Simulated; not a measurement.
## Zn_Si (−1) in a 126-atom cell of Si3N4 (P6_3/m)

Aim: the structure, spin and electronic states of Zn_Si in Si3N4 (P6_3/m) with charge −1. The model is a cell of 126 host atoms with 1 Si taken out and 1 Zn put in.

Calculated with an electronic-structure code; plane-wave PAW DFT, PBEsol; relaxation and single points of a defect supercell at fixed charge in a uniform background.

### 1. The structure

The cell holds 126 atoms: 53 Si, 72 N and 1 Zn. Cell: a = 13.206 Å, b = 13.206 Å, c = 8.731 Å, α = 90.0°, β = 90.0°, γ = 120.0°. It derives from Si3N4 (space group P6_3/m). Nearest the centre at fractional (0.353, 0.473, 0.583): Zn44 at 0.00 Å, N62 at 1.73 Å, N113 at 1.74 Å, N71 at 1.74 Å, N67 at 1.74 Å, Si86 at 2.91 Å, Si2 at 2.91 Å, Si56 at 3.00 Å. The cell carries charge −1.

The host's dielectric constants go in as inputs: (4.29, 4.29, 4.37) for the electrons alone, (8.29, 8.29, 8.25) with the ions, from a response run on this crystal (DFPT, PBEsol) at that run's own cell.

The cell's shortest repeat is 8.7 Å.

The total moment is held at 1 μB.

### 2. Relaxation, PBEsol

Each atom starts 0.05 Å or so off its site in a random direction: a symmetric start keeps its symmetry, and would miss off-centre moves and Jahn–Teller distortions. Forces are taken at one point at (¼, ¼, ¼). The cell holds 1 electron more than the neutral one, with a uniform background that keeps it neutral on the whole. The electron count is odd, so at least one spin is unpaired; this run locks the moment at 1 μB.

qm1_M1.relax/input.yaml reads:

```yaml
crystal:
  lattice:
    - [11.43668588, 6.60297367, 0.0]
    - [-11.43668588, 6.60297367, 0.0]
    - [0.0, 0.0, 2.91025578]
  atoms:
    - { symbol: Si, position: [0.01950046, 0.80655545, 0.75] }
    - { symbol: Si, position: [0.3528338, 0.47322211, 0.75] }
    - { symbol: Si, position: [0.68616713, 0.13988878, 0.75] }
    - { symbol: Si, position: [0.21294502, 0.01950046, 0.25] }
    - { symbol: Si, position: [0.54627835, 0.68616713, 0.25] }
    - { symbol: Si, position: [0.87961168, 0.3528338, 0.25] }
    - { symbol: Si, position: [0.13988878, 0.45372165, 0.25] }
    - { symbol: Si, position: [0.47322211, 0.12038832, 0.25] }
    - { symbol: Si, position: [0.80655545, 0.78705498, 0.25] }
    - { symbol: Si, position: [0.19344455, 0.21294502, 0.75] }
    - { symbol: Si, position: [0.52677789, 0.87961168, 0.75] }
    - { symbol: Si, position: [0.86011122, 0.54627835, 0.75] }
    - { symbol: Si, position: [0.12038832, 0.6471662, 0.75] }
    - { symbol: Si, position: [0.45372165, 0.31383287, 0.75] }
    - { symbol: Si, position: [0.78705498, 0.98049954, 0.75] }
    - { symbol: Si, position: [0.31383287, 0.86011122, 0.25] }
    - { symbol: Si, position: [0.6471662, 0.52677789, 0.25] }
    - { symbol: Si, position: [0.98049954, 0.19344455, 0.25] }
    - { symbol: "N", position: [0.0, 0.66666667, 0.75] }
    - { symbol: "N", position: [0.33333333, 0.33333333, 0.75] }
    - { symbol: "N", position: [0.66666667, 0.0, 0.75] }
    - { symbol: "N", position: [0.0, 0.33333333, 0.25] }
    - { symbol: "N", position: [0.33333333, 0.0, 0.25] }
    - { symbol: "N", position: [0.66666667, 0.66666667, 0.25] }
    - { symbol: "N", position: [0.21345843, 0.45653274, 0.75] }
    - { symbol: "N", position: [0.54679176, 0.12319941, 0.75] }
    - { symbol: "N", position: [0.8801251, 0.78986608, 0.75] }
    - { symbol: "N", position: [0.09025902, 0.8801251, 0.25] }
    - { symbol: "N", position: [0.42359235, 0.54679176, 0.25] }
    - { symbol: "N", position: [0.75692569, 0.21345843, 0.25] }
    - { symbol: "N", position: [0.12319941, 0.57640765, 0.25] }
    - { symbol: "N", position: [0.45653274, 0.24307431, 0.25] }
    - { symbol: "N", position: [0.78986608, 0.90974098, 0.25] }
    - { symbol: "N", position: [0.21013392, 0.09025902, 0.75] }
    - { symbol: "N", position: [0.54346726, 0.75692569, 0.75] }
    - { symbol: "N", position: [0.87680059, 0.42359235, 0.75] }
    - { symbol: "N", position: [0.1198749, 0.21013392, 0.25] }
    - { symbol: "N", position: [0.45320824, 0.87680059, 0.25] }
    - { symbol: "N", position: [0.78654157, 0.54346726, 0.25] }
    - { symbol: "N", position: [0.24307431, 0.78654157, 0.75] }
    - { symbol: "N", position: [0.57640765, 0.45320824, 0.75] }
    - { symbol: "N", position: [0.90974098, 0.1198749, 0.75] }
  supercell: [1, 1, 3]
  defects: [{ substitution: { at: 43, symbol: Zn } }]
total_charge: -1
basis:
  ecutwfc: 420
  xc_grid: 2
hamiltonian:
  xc: pbesol
  pseudopotentials: { kind: paw, paw: { folder: soft_1 }, xc_functional: pbe }
kpoints:
  mp_grid: { grid: [1, 1, 1], shift: [0.25, 0.25, 0.25] }
magnetization:
  spin_polarized: true
  initial_magnetization: 1
  spin_locking: { lock_magnetization: hard }
scf:
  occupations: { method: fixed }
  max_iter: 100
output:
  forces: true
  charged_corrections: { epsilon: [4.29, 4.29, 4.37], static_epsilon: [8.29, 8.29, 8.25] }
relax:
  f_tol: 0.02
  max_steps: 80
  random_displacement: { amplitude: 0.05, seed: 6180 }
checkpoint:
  write: "../qm1_M1.relax.run"
  compress: false
  write_wavefunctions: true
  write_every: 100000
```

Run with:

```
$ dft run input.yaml --threads 4 --pin off --max-ram 15073MiB --backend cpu --events-out ev --progress --plain --runs-dir out
```

Numbers of over 12 decimals in the logs are rounded to 6 here.

What it wrote:

```text
[... repeated set-up lines and file paths are left out, and long positions are rounded to six places ...]
Engine: dft, aarch64-unknown-linux-gnu
Pseudopotentials: kind: paw
Pseudopotential: Si, paw, valence charge 4, recommended cutoff 420 eV (normal), soft_1/Si.paw
Pseudopotential: N, paw, valence charge 5, recommended cutoff 420 eV (normal), soft_1/N.paw
Pseudopotential: Zn, paw, valence charge 12, recommended cutoff 420 eV (normal), soft_1/Zn.paw
Functional definition: PBEsol
  exchange = pbesol_x
  correlation = pbesol_c
Crystal: 126 atoms, lattice volume = 1318.628 Å³
Basis set: ecut = 420 eV, 25805 PW (Γ), exchange–correlation on 180×180×120 points (8 copies of the dense FFT grid, shifted against one another)
Bands: 419, of which v1, the nominal top of the filled ones, is band 293 counted from 1 (292 counted from 0)
Symmetry: 1 space group operations
k-points: 1
Non-local potential: Si, projectors of the file, l = 0: 2, l = 1: 2, l = 2: 1
Non-local potential: N, projectors of the file, l = 0: 2, l = 1: 2, l = 2: 1
Non-local potential: Zn, projectors of the file, l = 0: 2, l = 1: 2, l = 2: 3, l = 3: 1
PAW form: soft (Blöchl's): semilocal exchange-correlation on the pseudo side does not see the compensation charge
PAW frozen core: Si, regenerated for the run's functional, and the local potential with it (the file was generated under x = pbe(κ = 0.804, μ = 0.219515), c = pbe(β = 0.066725))
PAW frozen core: N, regenerated for the run's functional, and the local potential with it (the file was generated under x = pbe(κ = 0.804, μ = 0.219515), c = pbe(β = 0.066725))
PAW frozen core: Zn, regenerated for the run's functional, and the local potential with it (the file was generated under x = pbe(κ = 0.804, μ = 0.219515), c = pbe(β = 0.066725))
PAW one-centre angular grid: Si, 110 points (default); XC on 64 Gauss nodes
PAW one-centre angular grid: N, 110 points (default); XC on 64 Gauss nodes
PAW one-centre angular grid: Zn, 590 points (default); XC on 64 Gauss nodes
Initial density: superposition of atomic densities (chi_scale 0.1, normalization cell, long waves kept (reshape's long-wave potential 0.30 eV rms))
Starting moments: Σ|m| = 1 μB on 126 of 126 sites
Initial wavefunctions: pseudopotential atomic-orbital guess
Functional: x = pbesol(κ = 0.804, μ = 0.123457), c = pbesol(β = 0.046)
SCF iter   1: F=—  HF=-63697.753820 eV  |F-HF|=—  |Δ(HF+E_count)|=         —  Δρ=7.34e-2 (↑7.34e-2 ↓7.28e-2)  dr2=3.08e2  dr2_m=2.13e-2  M=1.000 μB ∫|m|=1.008 μB  β_m=0.30  ethr=3.10e-3  ⟨swp⟩=7.0  Hψ=3338  notcnv=0  defer=242
preconditioner: auto → Resta (q_TF=auto, 2.383 Å⁻¹)  ε∞=3.6  [insulator: Δε(μ)=0.028 eV  Ē_g=15.348 eV  n_scr=282 (ndim 8)  ℏωp=24.7 eV  f_vac=0.011  ε∞_Penn≈3.6]
spin=Collinear: Resta preconditioning applied to the charge; magnetization (m = ρ↑ − ρ↓) channel mixes plain (no charge-response kernel on spin).
SCF iter   2: F=—  HF=-63624.944361 eV  |F-HF|=—  |Δ(HF+E_count)|=    7.28e1  Δρ=3.79e-2 (↑3.76e-2 ↓3.79e-2)  dr2=7.70e1  dr2_m=2.29e-1  M=1.000 μB ∫|m|=1.057 μB  β_m=0.44  ethr=3.10e-3  ⟨swp⟩=4.0  Hψ=1455  notcnv=0  defer=246
SCF iter   3: F=—  HF=-63604.063780 eV  |F-HF|=—  |Δ(HF+E_count)|=    2.09e1  Δρ=1.73e-2 (↑1.48e-2 ↓1.73e-2)  dr2=8.86e0  dr2_m=1.79e-1  M=1.000 μB ∫|m|=1.351 μB  β_m=0.52  ethr=3.10e-3  ⟨swp⟩=3.5  Hψ=1315  notcnv=0  defer=246
SCF iter   4: F=—  HF=-63603.054532 eV  |F-HF|=—  |Δ(HF+E_count)|=    1.01e0  Δρ=1.09e-2 (↑7.51e-3 ↓1.09e-2)  dr2=3.27e0  dr2_m=1.06e-1  M=1.000 μB ∫|m|=1.098 μB  β_m=0.52  ethr=1.51e-3  ⟨swp⟩=4.0  Hψ=1190  notcnv=0  defer=247
SCF iter   5: F=—  HF=-63602.600694 eV  |F-HF|=—  |Δ(HF+E_count)|=   4.54e-1  Δρ=3.14e-3 (↑1.87e-3 ↓3.14e-3)  dr2=2.42e-1  dr2_m=2.38e-2  M=1.000 μB ∫|m|=1.093 μB  β_m=0.52  ethr=5.60e-4  ⟨swp⟩=2.5  Hψ=1304  notcnv=0  defer=248
SCF iter   6: F=—  HF=-63602.608836 eV  |F-HF|=—  |Δ(HF+E_count)|=   8.14e-3  Δρ=2.32e-3 (↑8.71e-4 ↓2.32e-3)  dr2=1.22e-1  dr2_m=1.38e-2  M=1.000 μB ∫|m|=1.088 μB  β_m=0.67  ethr=4.14e-5  ⟨swp⟩=3.0  Hψ=1056  notcnv=0  defer=249
SCF iter   7: F=—  HF=-63602.630446 eV  |F-HF|=—  |Δ(HF+E_count)|=   2.16e-2  Δρ=2.11e-3 (↑5.98e-4 ↓2.11e-3)  dr2=9.05e-2  dr2_m=1.14e-2  M=1.000 μB ∫|m|=1.087 μB  β_m=0.56  ethr=2.08e-5  ⟨swp⟩=3.0  Hψ=1054  notcnv=0  defer=249
SCF iter   8: F=—  HF=-63602.628293 eV  |F-HF|=—  |Δ(HF+E_count)|=   2.15e-3  Δρ=1.41e-3 (↑2.76e-4 ↓1.41e-3)  dr2=3.63e-2  dr2_m=5.59e-3  M=1.000 μB ∫|m|=1.083 μB  β_m=0.55  ethr=1.55e-5  ⟨swp⟩=2.5  Hψ=1085  notcnv=0  defer=249
SCF iter   9: F=—  HF=-63602.628577 eV  |F-HF|=—  |Δ(HF+E_count)|=   2.84e-4  Δρ=6.72e-4 (↑1.16e-4 ↓6.72e-4)  dr2=9.54e-3  dr2_m=1.30e-3  M=1.000 μB ∫|m|=1.083 μB  β_m=0.76  ethr=6.21e-6  ⟨swp⟩=2.0  Hψ=950  notcnv=0  defer=249
SCF iter  10: F=—  HF=-63602.629759 eV  |F-HF|=—  |Δ(HF+E_count)|=   1.18e-3  Δρ=4.64e-4 (↑9.70e-5 ↓4.64e-4)  dr2=4.38e-3  dr2_m=5.50e-4  M=1.000 μB ∫|m|=1.084 μB  β_m=0.59  ethr=1.63e-6  ⟨swp⟩=2.5  Hψ=1046  notcnv=0  defer=249
SCF iter  11: F=—  HF=-63602.629504 eV  |F-HF|=—  |Δ(HF+E_count)|=   2.55e-4  Δρ=2.27e-4 (↑4.24e-5 ↓2.27e-4)  dr2=9.82e-4  dr2_m=1.43e-4  M=1.000 μB ∫|m|=1.084 μB  β_m=0.74  ethr=7.49e-7  ⟨swp⟩=2.0  Hψ=1041  notcnv=0  defer=249
SCF iter  12: F=—  HF=-63602.629552 eV  |F-HF|=—  |Δ(HF+E_count)|=   4.78e-5  Δρ=9.05e-5 (↑2.45e-5 ↓9.05e-5)  dr2=1.88e-4  dr2_m=1.97e-5  M=1.000 μB ∫|m|=1.083 μB  β_m=0.66  ethr=1.68e-7  ⟨swp⟩=2.0  Hψ=1040  notcnv=0  defer=249
SCF iter  13: F=—  HF=-63602.629568 eV  |F-HF|=—  |Δ(HF+E_count)|=   1.60e-5  Δρ=3.76e-5 (↑9.65e-6 ↓3.76e-5)  dr2=3.23e-5  dr2_m=3.44e-6  M=1.000 μB ∫|m|=1.083 μB  β_m=0.61  ethr=3.21e-8  ⟨swp⟩=3.0  Hψ=1051  notcnv=0  defer=249
SCF iter  14: F=—  HF=-63602.629574 eV  |F-HF|=—  |Δ(HF+E_count)|=   5.77e-6  Δρ=9.43e-6 (↑6.47e-6 ↓9.43e-6)  dr2=2.45e-6  dr2_m=1.82e-7  M=1.000 μB ∫|m|=1.083 μB  β_m=0.62  ethr=1.71e-9  ⟨swp⟩=5.0  Hψ=2110  notcnv=0
SCF iter  15: F=—  HF=-63602.629575 eV  |F-HF|=—  |Δ(HF+E_count)|=   1.31e-6  Δρ=7.93e-6 (↑2.18e-6 ↓7.93e-6)  dr2=1.36e-6  dr2_m=1.74e-7  M=1.000 μB ∫|m|=1.083 μB  β_m=0.59  ethr=4.18e-10  ⟨swp⟩=3.0  Hψ=1808  notcnv=0
SCF iter  16: F=-63602.629575 eV  HF=-63602.629575 eV  |F-HF|=6.42e-8  |Δ(HF+E_count)|=   2.08e-7  Δρ=2.52e-6 (↑7.39e-7 ↓2.52e-6)  dr2=1.15e-7  dr2_m=1.63e-8  M=1.000 μB ∫|m|=1.083 μB  ethr=2.32e-10  ⟨swp⟩=3.0  Hψ=1498  notcnv=0
SCF 1 converged in 16 iterations: F = -63602.629575 eV  dr2 = 1.15e-7
  greatest PAW one-centre occupation: 0.988 electrons in one spin orbital (limit 2), on the Zn atom at site 43 (counted from 0), in its partial waves of l = 2
[...]
relax step   5: F+E_penalty+E_count = -63609.38272947 eV  Δ(F+E_penalty+E_count) = -1.040e-2 eV  max|allowed force component| = 6.710e-2 eV/Å  Δτ_max = 0.0092 Å  (11 SCF iters, dr2 threshold 1.47e-6 eV, accepted)
relax step   6: F+E_penalty+E_count = -63609.38482357 eV  Δ(F+E_penalty+E_count) = -2.094e-3 eV  max|allowed force component| = 3.142e-2 eV/Å  Δτ_max = 0.0067 Å  (10 SCF iters, dr2 threshold 4.22e-7 eV, accepted)
relax step   7: F+E_penalty+E_count = -63609.38417569 eV  Δ(F+E_penalty+E_count) = +6.479e-4 eV  max|allowed force component| = 1.046e-1 eV/Å  Δτ_max = 0.0096 Å  (11 SCF iters, rejected (line search))
SCF iter   1: F=—  HF=-63609.386626 eV  |F-HF|=—  |Δ(HF+E_count)|=         —  Δρ=9.19e-4 (↑1.84e-4 ↓9.19e-4)  dr2=2.22e-2  dr2_m=2.42e-3  M=1.000 μB ∫|m|=1.076 μB  β_m=0.30  ethr=1.07e-5  ⟨swp⟩=5.0  Hψ=1471  notcnv=0  defer=249
SCF iter   2: F=—  HF=-63609.391150 eV  |F-HF|=—  |Δ(HF+E_count)|=   4.52e-3  Δρ=3.03e-3 (↑2.06e-4 ↓3.03e-3)  dr2=2.53e-1  dr2_m=2.57e-2  M=1.000 μB ∫|m|=1.081 μB  β_m=0.19  ethr=3.80e-6  ⟨swp⟩=2.0  Hψ=1305  notcnv=0  defer=249  recentre
SCF iter   3: F=—  HF=-63609.385934 eV  |F-HF|=—  |Δ(HF+E_count)|=   5.22e-3  Δρ=2.84e-4 (↑1.41e-4 ↓2.84e-4)  dr2=2.14e-3  dr2_m=2.18e-4  M=1.000 μB ∫|m|=1.074 μB  β_m=0.28  ethr=3.80e-6  ⟨swp⟩=2.0  Hψ=1044  notcnv=0  defer=245
SCF iter   4: F=—  HF=-63609.385759 eV  |F-HF|=—  |Δ(HF+E_count)|=   1.75e-4  Δρ=1.94e-4 (↑5.97e-5 ↓1.94e-4)  dr2=1.13e-3  dr2_m=8.86e-5  M=1.000 μB ∫|m|=1.074 μB  β_m=0.30  ethr=3.67e-7  ⟨swp⟩=2.0  Hψ=1040  notcnv=0  defer=244
SCF iter   5: F=—  HF=-63609.385699 eV  |F-HF|=—  |Δ(HF+E_count)|=   6.04e-5  Δρ=1.18e-4 (↑2.44e-5 ↓1.18e-4)  dr2=3.93e-4  dr2_m=3.58e-5  M=1.000 μB ∫|m|=1.074 μB  β_m=0.45  ethr=1.93e-7  ⟨swp⟩=1.0  Hψ=594  notcnv=0  defer=244
SCF iter   6: F=—  HF=-63609.385655 eV  |F-HF|=—  |Δ(HF+E_count)|=   4.35e-5  Δρ=3.20e-5 (↑7.15e-6 ↓3.20e-5)  dr2=2.77e-5  dr2_m=2.70e-6  M=1.000 μB ∫|m|=1.074 μB  β_m=0.58  ethr=6.73e-8  ⟨swp⟩=1.5  Hψ=595  notcnv=0  defer=244
SCF iter   7: F=—  HF=-63609.385182 eV  |F-HF|=—  |Δ(HF+E_count)|=   4.73e-4  Δρ=5.08e-6 (↑3.25e-6 ↓5.08e-6)  dr2=9.35e-7  dr2_m=3.14e-8  M=1.000 μB ∫|m|=1.074 μB  β_m=0.51  ethr=4.74e-9  ⟨swp⟩=2.0  Hψ=598  notcnv=0  defer=244
SCF iter   8: F=—  HF=-63609.385182 eV  |F-HF|=—  |Δ(HF+E_count)|=   4.82e-8  Δρ=4.39e-6 (↑1.20e-6 ↓4.39e-6)  dr2=5.88e-7  dr2_m=4.86e-8  M=1.000 μB ∫|m|=1.074 μB  β_m=0.59  ethr=1.60e-10  ⟨swp⟩=2.0  Hψ=1118  notcnv=0  defer=244
SCF iter   9: F=-63609.385182 eV  HF=-63609.385182 eV  |F-HF|=4.73e-10  |Δ(HF+E_count)|=   5.07e-9  Δρ=7.30e-7 (↑5.15e-7 ↓7.30e-7)  dr2=2.45e-8  dr2_m=5.59e-10  M=1.000 μB ∫|m|=1.074 μB  ethr=1.71e-11  ⟨swp⟩=2.0  Hψ=2026  notcnv=0
SCF 8 converged in 9 iterations: F = -63609.385182 eV  dr2 = 2.45e-8
relax step   8: F+E_penalty+E_count = -63609.38518210 eV  Δ(F+E_penalty+E_count) = -3.585e-4 eV  max|allowed force component| = 8.187e-3 eV/Å  Δτ_max = 0.0047 Å  (9 SCF iters, accepted)
NSCF: frozen V_eff on 1 k-points
the band table was solved once a step of the walk had ended and its energy, with any forces and stress, was formed, with the checks that follow a solve (4406 applications of the Hamiltonian). They found nothing against the state; [...]
SCF converged after 9 iterations
Stability checked in part: among states of this total moment the steps that led to this state did not find it unstable. No probe was made; neither looks for a lower state of another moment (fixed_total_moment; see scf.lower_state_search)
Magnetization: 1.0000 μB (293.0000 up, 292.0000 down)
Absolute magnetization: 1.0762 μB (∫|ρ↑−ρ↓|, with the PAW one-centre terms)
Spin contamination: 0.0016 ħ² per cell (⟨S²⟩ above its minimum at these occupations)
Per-site moments (μB) at R_I (Å): [(-6.9383777391569274e-6, 0.711884), (0.000172425, 0.686255), (2.8726151416438882e-5, 0.711728), [... 123 left out ...]
Free energy (F): -63609.385182 eV
Harris-Foulkes:  -63609.385182 eV  (|F-HF|=4.73e-10)
Internal energy: -63609.385182 eV  (E = F + TS)
E sigma→0 (E₀):  -63609.385182 eV
Fermi energy:    8.149240 (↑ 8.069750, ↓ 8.149240) eV
--- Per-component energies (eV) ---
  E_band       = 526.248948
  E_kinetic    = 12078.490650
  E_local      = -20651.071985  (includes V_loc(G=0)·N_el)
  E_nonlocal   = 4479.601466
  E_hartree    = 7393.514516
  E_xc         = -7407.691817
  E_vxc        = -8150.308958  (∫ρ·V_xc dr)
  E_paw        = -37158.970466  (= ΣΔE_a)
  E_vpaw       = -2017.553652  (= ΣTr[D̂ρ^β])
  E_aug_tail   = 0.064385  (compensation charges beyond the density's cutoff)
  E_ewald      = -22347.815119
  E_core_change = 4.493188  (= ΣΔE_core)
  E_smearing   = -0.000000  (= −TS)
  E_closure    = 0.000000  (closes the sum)
  E_deformation_potential = -16.265656  (in the stress; not in F)
  Σ components = -63609.385182   (vs F -63609.385182, Δ=0.00e0)
--- Forces (eV/Å), atoms counted from 1 ---
  atom   1  Si     0.00082608    -0.00092207    -0.00045600
  atom   2  Si     0.00060001    -0.00025742    -0.00464470
  [... 41 atoms left out ...]
  atom  44  Zn    -0.00112655     0.00230603     0.00022114
  [... 7 atoms left out ...]
  atom  52  Si    -0.00185477    -0.00516511     0.00198429
  [... 3 atoms left out ...]
  atom  56  Si     0.00325047     0.00098166     0.00177538
  [... 5 atoms left out ...]
  atom  62  N      0.00013279     0.00552829    -0.00541802
  [... 4 atoms left out ...]
  atom  67  N      0.00585187     0.00138835     0.00198833
  [... 3 atoms left out ...]
  atom  71  N     -0.00689965     0.00742379    -0.00191301
  [... 14 atoms left out ...]
  atom  86  Si    -0.00334975    -0.00156353     0.00352685
  [... 2 atoms left out ...]
  atom  89  Si    -0.00005945    -0.00062168     0.00151402
  [... 23 atoms left out ...]
  atom 113  N      0.00660172     0.00818715     0.00208475
  [... 13 atoms left out ...]
  max |Σ_I F_I| component: 9.40e-5 eV/Å
--- Charged-cell corrections in eV (Makov–Payne, q = -1.000 e, ε = [8.290, 8.290, 8.250]) ---
  F (periodic)     = -63609.385182  (uncorrected; the corrections below are reported, never added to it)
  E_corr1          = +0.218289  (monopole, q²α_M/2ε̄L, of the cell on which ε is isotropic)
  F Makov-Payne    = -63609.166893  (F + E_corr1; no measured alignment; for a localised charge, not one spread in a band: unchecked)
  no potential alignment in this run, which stands beside a crystal: run the host's input off dft write-host-input, and read the two finished runs by dft place-levels (neither reads a slab, a wire or a sheet, whose cell leaves a vacuum)
--- Band table (eV) ---
  k-point 0 ↑: bands = ["-9.8912", "-9.7559", "-9.6157", "-9.2539", [... 411 left out ...] "17.1867", "17.2136", "17.2177", "17.2478"]
  k-point 0 ↓: bands = ["-9.8867", "-9.7528", "-9.6029", "-9.2491", [... 411 left out ...] "17.1919", "17.2194", "17.2230", "17.2521"]
--- Relaxed structure (8 steps of the walk, 7 accepted, 0 SCFs on fresh bases) ---
  F+E_penalty+E_count = -63609.38518210 eV   max|allowed force component| = 8.187e-3 eV/Å
  atoms:
    - { symbol: Si, position: [0.019642, 0.806411, 0.249187] }
    - { symbol: Si, position: [0.353549, 0.476692, 0.250952] }
    [... 41 atoms left out ...]
    - { symbol: Zn, position: [0.356632, 0.476157, 0.583307] }
    [... 7 atoms left out ...]
    - { symbol: Si, position: [0.191157, 0.208134, 0.583366] }
    [... 3 atoms left out ...]
    - { symbol: Si, position: [0.456233, 0.312471, 0.583460] }
    [... 5 atoms left out ...]
    - { symbol: N, position: [0.331523, 0.319658, 0.583293] }
    [... 4 atoms left out ...]
    - { symbol: N, position: [0.200516, 0.452016, 0.583264] }
    [... 3 atoms left out ...]
    - { symbol: N, position: [0.433260, 0.553730, 0.400095] }
    [... 14 atoms left out ...]
    - { symbol: Si, position: [0.353561, 0.476610, 0.915740] }
    [... 2 atoms left out ...]
    - { symbol: Si, position: [0.548795, 0.688324, 0.752583] }
    [... 23 atoms left out ...]
    - { symbol: N, position: [0.433080, 0.553827, 0.766584] }
    [... 13 atoms left out ...]
```

Elapsed: 12 min, on 4 threads of Arm Neoverse V1, shared host; peak memory 5.7 GiB; 46 min of CPU time.

Step by step:

| step | energy less that of the first step (eV) | largest force component (eV/Å) |
| --- | --- | --- |
| 1 | 0.0000 | 6.7336 |
| 2 | -4.1734 | 3.7171 |
| 3 | -6.6616 | 0.5002 |
| 4 | -6.7428 | 0.1532 |
| 5 | -6.7532 | 0.0671 |
| 6 | -6.7552 | 0.0314 |
| 7 | -6.7546 | 0.1046 |
| 8 | -6.7556 | 0.0082 |

Relaxation step 7 was tried and not accepted.

The atoms that moved most (Å, from the sites as typed, ahead of the random displacement, the mean shift of all atoms taken out):

| atom | dx | dy | dz | length |
| --- | --- | --- | --- | --- |
| N71 | 0.031 | 0.105 | -0.145 | 0.182 |
| N113 | 0.028 | 0.104 | 0.145 | 0.180 |
| N62 | 0.136 | -0.107 | -0.001 | 0.173 |
| N67 | -0.096 | -0.120 | -0.001 | 0.154 |
| N76 | 0.010 | -0.099 | 0.000 | 0.100 |
| N119 | 0.010 | 0.084 | 0.019 | 0.087 |
| N35 | 0.009 | 0.083 | -0.020 | 0.086 |
| Si52 | 0.029 | -0.052 | 0.000 | 0.059 |

The largest force component ends at 0.0082 eV/Å, within the tolerance of 0.02 eV/Å. The energy fell by 6.76 eV, counted from the randomly displaced start.

Neighbours of Zn44 at the end:

| atom | distance (Å) |
| --- | --- |
| N71 | 1.896 |
| N113 | 1.896 |
| N67 | 1.922 |
| N62 | 1.922 |
| Si2 | 2.902 |
| Si86 | 2.903 |
| Si56 | 3.041 |
| Si89 | 3.060 |
| Si47 | 3.061 |
| N83 | 3.088 |
| Si52 | 3.093 |
| Si91 | 3.109 |
| Si49 | 3.109 |

(Continued in part 2 of 2.)

[Logs are printed without paths, hosts, clocks, repeated set-up lines and the standing remarks that a program may print on its own settings, such as how far it seeks lower states.]

[Hosts, paths, dates, database ids (printed as entryN), source tags and the programs' standing remarks are cut or masked in the printed files.]

[A defect's name tells the site on which it was built; relaxed atoms can leave that site.]

[For some hosts the program warned that the k-mesh of the response run may be too coarse for force constants and the static dielectric constant; such warnings are not shown here.]
